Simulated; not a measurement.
# The (110) face of hcp Be (28-atom slab): surface electronic structure, part 5 of 5

Wanted: the bands by layer, the work function or ionisation potential, and valence spectra of the (110) face of hcp Be (28-atom slab).

DFT, PBEsol, plane-wave PAW, default files, scalar-relativistic.

So far, work function, upper face (eV): step 2 (relaxation) 3.98; step 3 (bands by layer) 4.02; step 4 (before relaxation) 4.00.

## Step 5: Other settings: basis.xc_grid = 1 and scf.n_extra_bands = 4

This step: DFT, PBEsol, plane-wave PAW, default files, scalar-relativistic; changed: basis.xc_grid = 1, scf.n_extra_bands = 4.

Some settings are changed to see whether the read-outs move.

Input file input.yaml:

```yaml
crystal:
  lattice:
    - [3.5842, 0.0, 0.0]
    - [0.0, 3.9582557106, 0.0]
    - [0.0, 0.0, 28.8544500001]
  atoms:
    - { symbol: Be, position: [0.75, 0.3379739442, 0.7517695235] }
    - { symbol: Be, position: [0.25, 0.6620260558, 0.7517695235] }
    - { symbol: Be, position: [0.75, 0.840598855, 0.7173497044] }
    - { symbol: Be, position: [0.25, 0.159401145, 0.7173497044] }
    - { symbol: Be, position: [0.75, 0.3330363298, 0.6771898146] }
    - { symbol: Be, position: [0.25, 0.6669636702, 0.6771898146] }
    - { symbol: Be, position: [0.75, 0.8346203373, 0.6374823322] }
    - { symbol: Be, position: [0.25, 0.1653796627, 0.6374823322] }
    - { symbol: Be, position: [0.75, 0.333333333, 0.599001194] }
    - { symbol: Be, position: [0.25, 0.666666667, 0.599001194] }
    - { symbol: Be, position: [0.75, 0.833333333, 0.559400716] }
    - { symbol: Be, position: [0.25, 0.166666667, 0.559400716] }
    - { symbol: Be, position: [0.75, 0.333333333, 0.519800239] }
    - { symbol: Be, position: [0.25, 0.666666667, 0.519800239] }
    - { symbol: Be, position: [0.75, 0.833333333, 0.480199761] }
    - { symbol: Be, position: [0.25, 0.166666667, 0.480199761] }
    - { symbol: Be, position: [0.75, 0.333333333, 0.440599284] }
    - { symbol: Be, position: [0.25, 0.666666667, 0.440599284] }
    - { symbol: Be, position: [0.75, 0.833333333, 0.400998806] }
    - { symbol: Be, position: [0.25, 0.166666667, 0.400998806] }
    - { symbol: Be, position: [0.75, 0.3346203373, 0.3625176678] }
    - { symbol: Be, position: [0.25, 0.6653796627, 0.3625176678] }
    - { symbol: Be, position: [0.75, 0.8330363298, 0.3228101854] }
    - { symbol: Be, position: [0.25, 0.1669636702, 0.3228101854] }
    - { symbol: Be, position: [0.75, 0.340598855, 0.2826502956] }
    - { symbol: Be, position: [0.25, 0.659401145, 0.2826502956] }
    - { symbol: Be, position: [0.75, 0.8379739442, 0.2482304765] }
    - { symbol: Be, position: [0.25, 0.1620260558, 0.2482304765] }
kpoints:
  mp_grid: { grid: [10, 10, 1] }
scf:
  occupations: { method: fermi_dirac, width: 0.05 }
  n_extra_bands: 4
hamiltonian:
  xc: pbesol
  pseudopotentials: { kind: paw }
output:
  forces: true
  write_potential: true
  volumetric_format: []
  dos:
    projected:
      site_lists:
        layer_1: [0, 1]
        layer_2: [2, 3]
        layer_3: [4, 5]
        middle: [10, 11, 12, 13, 14, 15, 16, 17]
        other_layers: [6, 7, 8, 9, 18, 19, 20, 21, 22, 23, 24, 25, 26, 27]
    de: 0.05
    e_range: [-30, 12]
    method: { smearing: { sigma: 0.15, scheme: gaussian } }
basis:
  xc_grid: 1
```

Run with:

```bash
$ dft run input.yaml --threads 4 --pin off --max-ram 10240MiB --backend cpu --events-out ev --progress --plain --runs-dir out
```

Numbers of over 12 decimals in the logs are rounded to 6 here.

Log:

```text
[...]
Crystal: 28 atoms, lattice volume = 409.363 Å³
Basis set: ecut = 420 eV, 7947 PW (Γ)
Bands: 32, of which v1, the nominal top of the filled ones, is band 28 counted from 1 (27 counted from 0)
Symmetry: 8 space group operations
[...]
k-points: 36 of 100
[...]
SCF iter   1: F=—  HF=-2525.717884 eV  |F-HF|=—  |Δ(HF+E_count)|=         —  Δρ=2.49e-3  dr2=7.92e-1  ethr=1.77e-3  ⟨swp⟩=16.8  Hψ=11095  notcnv=0
[...]
SCF iter   7: F=-2525.677454 eV  HF=-2525.677454 eV  |F-HF|=2.32e-9  |Δ(HF+E_count)|=   3.90e-8  Δρ=1.14e-6  dr2=2.13e-8  ethr=1.79e-10  ⟨swp⟩=19.4  Hψ=13169  notcnv=0
SCF 1 converged in 7 iterations: F = -2525.677454 eV  dr2 = 2.13e-8
[...]
SCF converged after 7 iterations
Free energy (F): -2525.677454 eV
[...]
Internal energy: -2525.651930 eV  (E = F + TS)
E sigma→0 (E₀):  -2525.664692 eV
Entropy (-TS):   -0.025524 eV (-0.912 meV/atom)
Fermi energy:    2.606651 eV
[...]
--- Forces (eV/Å), atoms counted from 1 ---
  atom   1  Be     0.00000000     0.00055867     0.00624564
  atom   2  Be     0.00000000    -0.00055867     0.00624564
  atom   3  Be     0.00000000    -0.01056240    -0.00754497
  atom   4  Be     0.00000000     0.01056240    -0.00754497
  atom   5  Be     0.00000000     0.01392366     0.00916103
  atom   6  Be     0.00000000    -0.01392366     0.00916103
  atom   7  Be     0.00000000     0.00089083     0.01720538
  atom   8  Be     0.00000000    -0.00089083     0.01720538
  atom   9  Be     0.00000000     0.08017461    -0.12830944
  atom  10  Be     0.00000000    -0.08017461    -0.12830944
  atom  11  Be     0.00000000    -0.01333517    -0.04033374
  atom  12  Be    -0.00000000     0.01333517    -0.04033374
  atom  13  Be     0.00000000     0.00708033    -0.01045383
  atom  14  Be    -0.00000000    -0.00708033    -0.01045383
  atom  15  Be     0.00000000     0.00708033     0.01045383
  atom  16  Be    -0.00000000    -0.00708033     0.01045383
  atom  17  Be     0.00000000    -0.01333517     0.04033374
  atom  18  Be    -0.00000000     0.01333517     0.04033374
  atom  19  Be     0.00000000     0.08017461     0.12830944
  atom  20  Be     0.00000000    -0.08017461     0.12830944
  atom  21  Be     0.00000000     0.00089083    -0.01720538
  atom  22  Be     0.00000000    -0.00089083    -0.01720538
  atom  23  Be     0.00000000     0.01392366    -0.00916103
  atom  24  Be     0.00000000    -0.01392366    -0.00916103
  atom  25  Be     0.00000000    -0.01056240     0.00754497
  atom  26  Be     0.00000000     0.01056240     0.00754497
  atom  27  Be     0.00000000     0.00055867    -0.00624564
  atom  28  Be     0.00000000    -0.00055867    -0.00624564
  max |Σ_I F_I| component: 8.85e-17 eV/Å
--- Band table (eV; the first three rows and the last of 36) ---
  k-point 0: bands = [... 24 lower, 1.6232, 1.8262, 2.4947, 2.5832, 2.6823, 3.3076, 3.5335, 3.7006]
  k-point 1: bands = [... 24 lower, 1.8409, 2.2164, 2.3066, 2.7094, 2.7694, 3.3146, 3.7193, 3.7690]
  k-point 2: bands = [... 24 lower, 2.0868, 2.4786, 2.6729, 3.0291, 3.2541, 3.3337, 3.7559, 3.8379]
  k-point 35: bands = [... 24 lower, -0.2530, -0.2530, -0.2530, -0.2530, 3.5089, 3.5089, 3.5089, 3.5089]
```

Elapsed: 19 s, on 4 threads of Arm Neoverse V2, shared host; peak memory 1.1 GiB.

Numbers from this step:

| Item | Value |
| --- | --- |
| free energy | -2525.6775 eV |
| energy at zero smearing | -2525.6647 eV |
| smearing term TS | 0.02552 eV |
| Fermi energy | 2.607 eV |
| share of occupied states in no projected shell | 0.3682 of the occupied states in the window |
| DOS at the Fermi level | 3.145 states/eV/cell |
| work function, upper face | 4.016 eV |
| work function, lower face | 4.016 eV |

Side by side:

```
                               quantity  this run  base run  difference
DOS at the Fermi level (states/eV/cell)    3.1454    3.1455     -1.0e-4
```

The work function move by 0.00 eV at most against the base run, so this change doesn't matter for them.

## Step 6: What came out

- work function: 4.02 eV

**Reading.** The Fermi level of the (110) face of hcp Be (28-atom slab) lies 4.02 eV below the vacuum. Only the strongest levels a point were stored, too few to count surface states. At 21.2 eV the valence spectrum has its highest listed peaks within 10.8 eV at 1.8 eV (Be 2p*), 2.4 eV (Be 2p*) and 4.1 eV (Be 2s). At 1486.7 eV the valence spectrum has its highest listed peaks within 12.6 eV at 2.5 eV (Be 2s), 3.0 eV (Be 2s), 4.7 eV (Be 2s) and 5.5 eV (Be 2s). The shell named is the one with most of the intensity, cross sections included, not always the one with most states there. With the starting positions, the work function stays within 0.02 eV.

[Logs are printed without paths, hosts, clocks, repeated set-up lines and the standing remarks that a program may print on its own settings, such as how far it seeks lower states.]

[Hosts, paths, dates, database ids (printed as entryN), source tags and the programs' standing remarks are cut or masked in the printed files.]

[Maps of the electrostatic potential energy from the program leave out the sawtooth potential of an applied field or a dipole correction, so their vacuum need not be flat; work functions include it.]
